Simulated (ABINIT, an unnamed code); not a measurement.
# KMgF3 (Pm-3m): one start, several treatments of the self-energy, part 2 of 2

Aim: compare treatments of exchange, screening and correlation for the gap of KMgF3 (Pm-3m).

ABINIT 10.8.3.22 (patched build); PBE and many-body steps on it, plane waves. Known limits of the many-body steps: not at the basis limit; coarse k mesh.

So far. Step 5 (G0W0, Hybertsen-Louie plasmon pole): Against G0W0 in ABINIT (2×2×2 mesh, 61 bands, screening to 114.3 eV, Godby-Needs plasmon pole), the gap moves by +0.526 eV. Step 6 (G0W0, von der Linden-Horsch plasmon pole): Against G0W0 in ABINIT (2×2×2 mesh, 61 bands, screening to 114.3 eV, Godby-Needs plasmon pole), the gap moves by +0.148 eV.

## (7) One-shot COHSEX

This step: one-shot COHSEX on PBE, plane waves, norm-conserving pseudopotentials.

run.abi

```
acell 3*1.0 Angstrom
rprim 
  3.985900000000 0.000000000000 0.000000000000
  0.000000000000 3.985900000000 0.000000000000
  0.000000000000 0.000000000000 3.985900000000
ntypat 3
znucl 19 12 9
natom 5
typat 1 2 3 3 3
xred 
  0.500000000000 0.500000000000 0.500000000000
  0.000000000000 0.000000000000 0.000000000000
  0.500000000000 0.000000000000 0.000000000000
  0.000000000000 0.500000000000 0.000000000000
  0.000000000000 0.000000000000 0.500000000000
pp_dirpath "pseudos"
pseudos "K.upf, Mg.upf, F.upf"
ecut 38
ngkpt 2 2 2
nshiftk 1
shiftk 0 0 0
kptopt 1
chksymbreak 0
istwfk *1
occopt 1
irdwfk 1
optdriver 4
nband 61
gwcalctyp 7
ecutsigx 38
symsigma 1
nkptgw 2
kptgw 
  0.5000000000 0.5000000000 0.5000000000
  0.0000000000 0.0000000000 0.0000000000
bdgw 
  18 23
  18 23
ecuteps 4.2
irdscr 1
indata_prefix "in"
outdata_prefix "out"
tmpdata_prefix "tmp"
```

Launch:

```console
$ abinit run.abi > log
```

Numbers of over 12 decimals in the logs are rounded to 6 here.

What it wrote:

```text
.Version 10.8.3.22 of ABINIT. v10.8.2 released Aug 2026.

 Symmetries : space group Pm -3 m (#221); Bravais cP (primitive cubic)
[... echo of the input left out ...]
== DATASET  1 ==================================================================
-   mpi_nproc: 1, omp_nthreads: -1 (-1 if OMP is not activated)

--- !DatasetInfo
iteration_state: {dtset: 1, }
dimensions: {natom: 5, nkpt: 4, mband: 61, nsppol: 1, nspinor: 1, nspden: 1, mpw: 4801, }
cutoff_energies: {ecut:  38.0, pawecutdg:  -1.0, }
[...]
Band     E0 <VxcDFT>   SigX SigC(E0)      Z dSigC/dE  Sig(E)    E-E0       E
[...]
22  10.942 -10.106  -4.678  -3.811   1.000   0.000  -8.489   1.618  12.560
       23  10.942 -10.106  -4.678  -3.811   1.000   0.000  -8.489   1.618  12.560

== END DATASET(S) ==============================================================
================================================================================

 -outvars: echo values of variables after computation  --------
           etotal      0.0000000000E+00
            nband          61
             nkpt           4
          spgroup         221
 [... the other variables as echoed above ...]

 Calculation completed.
```

This step gave:

* quasiparticle gap on the points computed: 12.34 eV
* starting gap on the mesh: 7.354 eV
* k of the valence top: 0.5, 0.5, 0.5
* k of the conduction bottom: 0, 0, 0
* least direct quasiparticle gap on the computed points: 12.71 eV

Against G0W0 in ABINIT (2×2×2 mesh, 61 bands, screening to 114.3 eV, Godby-Needs plasmon pole), the gap moves by +1.208 eV.

## (8) One-shot Hartree-Fock

This step: one-shot Hartree-Fock on PBE, plane waves, norm-conserving pseudopotentials.

run.abi, as its differences from that of step 7:

```diff
@@ -27,4 +27,4 @@
 optdriver 4
-nband 61
-gwcalctyp 7
+nband 24
+gwcalctyp 5
 ecutsigx 38
@@ -38,4 +38,4 @@
   18 23
-ecuteps 4.2
-irdscr 1
+ixc_sigma 40
+fftgw 31
 indata_prefix "in"
```

Launch:

```console
$ abinit run.abi > log
```

What it wrote:

```text
.Version 10.8.3.22 of ABINIT. v10.8.2 released Aug 2026.

 Symmetries : space group Pm -3 m (#221); Bravais cP (primitive cubic)
[... echo of the input left out ...]
== DATASET  1 ==================================================================
-   mpi_nproc: 1, omp_nthreads: -1 (-1 if OMP is not activated)

--- !DatasetInfo
iteration_state: {dtset: 1, }
dimensions: {natom: 5, nkpt: 4, mband: 24, nsppol: 1, nspinor: 1, nspden: 1, mpw: 4801, }
cutoff_energies: {ecut:  38.0, pawecutdg:  -1.0, }
[...]
Band     E0 <VxcDFT>   SigX SigC(E0)      Z dSigC/dE  Sig(E)    E-E0       E
[...]
22  10.942 -10.106  -4.678   0.000   1.000   0.000  -4.678   5.428  16.370
       23  10.942 -10.106  -4.678   0.000   1.000   0.000  -4.678   5.428  16.370

== END DATASET(S) ==============================================================
================================================================================

 -outvars: echo values of variables after computation  --------
           etotal      0.0000000000E+00
            nband          24
             nkpt           4
          spgroup         221
 [... the other variables as echoed above ...]

 Calculation completed.
```

This step gave:

```
quasiparticle gap on the points computed              : 19.41 eV
starting gap on the mesh                              : 7.354 eV
k of the valence top                                  : 0.5, 0.5, 0.5
k of the conduction bottom                            : 0, 0, 0
least direct quasiparticle gap on the computed points : 19.68 eV
```

Against G0W0 in ABINIT (2×2×2 mesh, 61 bands, screening to 114.3 eV, Godby-Needs plasmon pole), the gap moves by +8.283 eV.

## (9) Screening, 2×2×2 mesh, 61 bands, screening to 114.3 eV

This step: RPA screening on PBE, plane waves, norm-conserving pseudopotentials.

run.abi, as its differences from that of step 8:

```diff
@@ -26,16 +26,14 @@
 irdwfk 1
-optdriver 4
-nband 24
-gwcalctyp 5
-ecutsigx 38
-symsigma 1
-nkptgw 2
-kptgw 
-  0.5000000000 0.5000000000 0.5000000000
-  0.0000000000 0.0000000000 0.0000000000
-bdgw 
-  18 23
-  18 23
-ixc_sigma 40
-fftgw 31
+optdriver 3
+nband 61
+ecuteps 4.2
+inclvkb 2
+awtr 1
+symchi 1
+gwcalctyp 2
+nfreqre 16
+freqremax 40 eV
+nfreqim 8
+spmeth 1
+nomegasf 120
 indata_prefix "in"
```

Launch:

```console
$ abinit run.abi > log
```

What it wrote:

```text
.Version 10.8.3.22 of ABINIT. v10.8.2 released Aug 2026.

 Symmetries : space group Pm -3 m (#221); Bravais cP (primitive cubic)
[... echo of the input left out ...]
== DATASET  1 ==================================================================
-   mpi_nproc: 1, omp_nthreads: -1 (-1 if OMP is not activated)

--- !DatasetInfo
iteration_state: {dtset: 1, }
dimensions: {natom: 5, nkpt: 4, mband: 61, nsppol: 1, nspinor: 1, nspden: 1, mpw: 4801, }
cutoff_energies: {ecut:  38.0, pawecutdg:  -1.0, }
electrons: {nelect:   4.00000000E+01, charge:   0.00000000E+00, occopt:   1.00000000E+00, tsmear:   1.00000000E-02, }

 SCREENING: Calculation of the susceptibility and dielectric matrices

 Based on a program developped by R.W. Godby, V. Olevano, G. Onida, and L. Reining.
 Incorporated in ABINIT by V. Olevano, G.-M. Rignanese, and M. Torrent.
.Using double precision arithmetic ; gwpc =  8

[... cell and pseudopotentials left out ...]
--------------------------------------------------------------------------------

 ==== K-mesh for the wavefunctions ====
 Number of points in the irreducible wedge :     4
[... list of points left out ...]
 Together with 48 symmetry operations and time-reversal symmetry
 yields     8 points in the full Brillouin Zone.

 ==== Q-mesh for the screening function ====
 Number of points in the irreducible wedge :     4
[... list of points left out ...]
 Together with 48 symmetry operations and time-reversal symmetry
 yields     8 points in the full Brillouin Zone.

 setmesh: FFT mesh size selected  =    27x   27x   27
          total number of points  =        19683

 vcoul_init : cutoff-mode = AUXILIARY_FUNCTION
 q-points for optical limit:   1
     1)      0.000010    0.000020    0.000030

- screening: taking advantage of time-reversal symmetry
- Maximum band index for partially occupied states nbvw = 20
- Remaining bands to be divided among processors   nbcw = 41
- Number of bands treated by each node ~41

 Number of electrons calculated from density =   40.0000; Expected =   40.0000
 average of density, n =  0.093602
 r_s =    1.3663
 omega_plasma =   29.5119 [eV]

 calculating chi0 at frequencies [eV] :
  1    0.000000E+00    0.000000E+00
  2    2.666667E+00    0.000000E+00
  3    5.333333E+00    0.000000E+00
[...]
23    0.000000E+00    7.516176E+01
 24    0.000000E+00    1.058286E+02

--------------------------------------------------------------------------------
  q-point number  1        q = ( 0.000000, 0.000000, 0.000000) [r.l.u.]
--------------------------------------------------------------------------------
[... chi0 elements left out ...]
  [... further frequencies ...]

 No. of calculated frequencies >  15, stop printing
 For q-point:  0.000010 0.000020 0.000030
  dielectric constant =   2.0161
  dielectric constant without local fields =   2.1507

  Average fulfillment of the sum rule on Im[epsilon] for q-point    1 :     30.43  [%]
[... wings left out ...]
  q-point number  2        q = ( 0.500000, 0.000000, 0.000000) [r.l.u.]
--------------------------------------------------------------------------------
[... chi0 elements left out ...]
  [... further frequencies ...]

 No. of calculated frequencies >  15, stop printing
  Average fulfillment of the sum rule on Im[epsilon] for q-point    2 :     38.22  [%]

 [... 2 further q-points ...]
```

Numbers from this step:

* ε∞ with local fields, on this mesh, along the program's q direction: 2.016
* the same without local fields: 2.151
* plasma frequency: 29.51 eV
* plane waves in the screening matrix: 179

## (10) G0W0, contour deformation

This step: G0W0 on PBE, plane waves, norm-conserving pseudopotentials.

run.abi, as its differences from that of step 9:

```diff
@@ -26,14 +26,16 @@
 irdwfk 1
-optdriver 3
+optdriver 4
 nband 61
+gwcalctyp 2
+ecutsigx 38
+symsigma 1
+nkptgw 2
+kptgw 
+  0.5000000000 0.5000000000 0.5000000000
+  0.0000000000 0.0000000000 0.0000000000
+bdgw 
+  18 23
+  18 23
 ecuteps 4.2
-inclvkb 2
-awtr 1
-symchi 1
-gwcalctyp 2
-nfreqre 16
-freqremax 40 eV
-nfreqim 8
-spmeth 1
-nomegasf 120
+irdscr 1
 indata_prefix "in"
```

Launch:

```console
$ abinit run.abi > log
```

What it wrote:

```text
.Version 10.8.3.22 of ABINIT. v10.8.2 released Aug 2026.

 Symmetries : space group Pm -3 m (#221); Bravais cP (primitive cubic)
[... echo of the input left out ...]
== DATASET  1 ==================================================================
-   mpi_nproc: 1, omp_nthreads: -1 (-1 if OMP is not activated)

--- !DatasetInfo
iteration_state: {dtset: 1, }
dimensions: {natom: 5, nkpt: 4, mband: 61, nsppol: 1, nspinor: 1, nspden: 1, mpw: 4801, }
cutoff_energies: {ecut:  38.0, pawecutdg:  -1.0, }
[...]
Band     E0 <VxcDFT>   SigX SigC(E0)      Z dSigC/dE  Sig(E)    E-E0       E
[...]
23  10.942 -10.106  -4.678  -2.541   0.895  -0.117  -7.522   2.584  13.526
       23   0.000   0.000   0.000  -0.000   0.000   0.000  -0.000  -0.000  -0.000

== END DATASET(S) ==============================================================
================================================================================

 -outvars: echo values of variables after computation  --------
           etotal      0.0000000000E+00
            nband          61
             nkpt           4
          spgroup         221
 [... the other variables as echoed above ...]

 Calculation completed.
```

Numbers from this step:

```
G0W0 gap on the points computed              : 11.11 eV
starting gap on the mesh                     : 7.354 eV
k of the valence top                         : 0.5, 0.5, 0.5
k of the conduction bottom                   : 0, 0, 0
least direct G0W0 gap on the computed points : 11.47 eV
```

Against G0W0 in ABINIT (2×2×2 mesh, 61 bands, screening to 114.3 eV, Godby-Needs plasmon pole), the gap moves by −0.021 eV.

## (11) The runs together

| run | mesh | bands | screening cutoff (eV) | DFT gap (eV) | gap on the mesh (eV) | direct (eV) | ε∞ used |
| --- | --- | --- | --- | --- | --- | --- | --- |
| G0W0, Godby-Needs plasmon pole | 2×2×2 | 61 | 114.3 | 7.354 | 11.131 | 11.495 | 2.01 |
| G0W0, Hybertsen-Louie plasmon pole | 2×2×2 | 61 | 114.3 | 7.354 | 11.657 | 11.992 | 2.01 |
| G0W0, von der Linden-Horsch plasmon pole | 2×2×2 | 61 | 114.3 | 7.354 | 11.279 | 11.652 | 2.01 |
| one-shot COHSEX | 2×2×2 | 61 | 114.3 | 7.354 | 12.339 | 12.711 | 2.01 |
| one-shot Hartree-Fock | 2×2×2 | - | - | 7.354 | 19.414 | 19.678 | - |
| G0W0, contour deformation | 2×2×2 | 61 | 114.3 | 7.354 | 11.110 | 11.473 | 2.02 |

## (12) Outcome

```json
{"G0W0, Godby-Needs plasmon pole": "11.131 eV", "G0W0, Hybertsen-Louie plasmon pole": "11.657 eV", "G0W0, von der Linden-Horsch plasmon pole": "11.279 eV", "one-shot COHSEX": "12.339 eV", "one-shot Hartree-Fock": "19.414 eV", "G0W0, contour deformation": "11.110 eV", "known limits": "not at the basis limit; coarse k mesh"}
```

G0W0, Hybertsen-Louie plasmon pole: +0.526 eV against G0W0, Godby-Needs plasmon pole. G0W0, von der Linden-Horsch plasmon pole: +0.148 eV against G0W0, Godby-Needs plasmon pole. One-shot COHSEX: +1.208 eV against G0W0, Godby-Needs plasmon pole. One-shot Hartree-Fock: +8.283 eV against G0W0, Godby-Needs plasmon pole. G0W0, contour deformation: −0.021 eV against G0W0, Godby-Needs plasmon pole. Bare exchange alone opens the gap to 19.41 eV; against G0W0, correlation takes back 8.28 eV. Static COHSEX lies above G0W0: it lacks the factor Z and overstates the Coulomb hole of the filled states. Bands and cutoff are finite, so the gap is not at the basis limit. The miss can reach some tenths of an eV and take either sign; the mesh is an error of its own. In the G0W0 runs levels were corrected at 2 k points alone, so a gap called «on the mesh» is the least over those, and an edge elsewhere would be missed. The 2×2×2 mesh is coarse for this cell, which bears on the long-range parts of exchange and screening. This is the ideal cubic cell; many perovskites, halides above all, are cubic only on average, and local tilts or off-centring can widen the gap.

[Paths, hosts, dates, memory and timing lines, banners, echoed tables and standing remarks are left out of the program output.]

[Logs are printed without paths, hosts, clocks, repeated set-up lines and the standing remarks that a program may print on its own settings, such as how far it seeks lower states.]

[Runs of the session that timed out or met a known fault of the program may be left out.]

[Hosts, paths, dates, database ids (printed as entryN), source tags and the programs' standing remarks are cut or masked in the printed files.]

[G0W0 gaps are taken among the corrected bands and points alone; a level outside them can change the order at an edge.]

[Where the unnamed code stands beside ABINIT at settings called matched, ABINIT's density can come from a denser mesh and the files from another edition; pairs whose starting gaps differed by over 0.03 eV were left out, so agreement reads better than it is.]
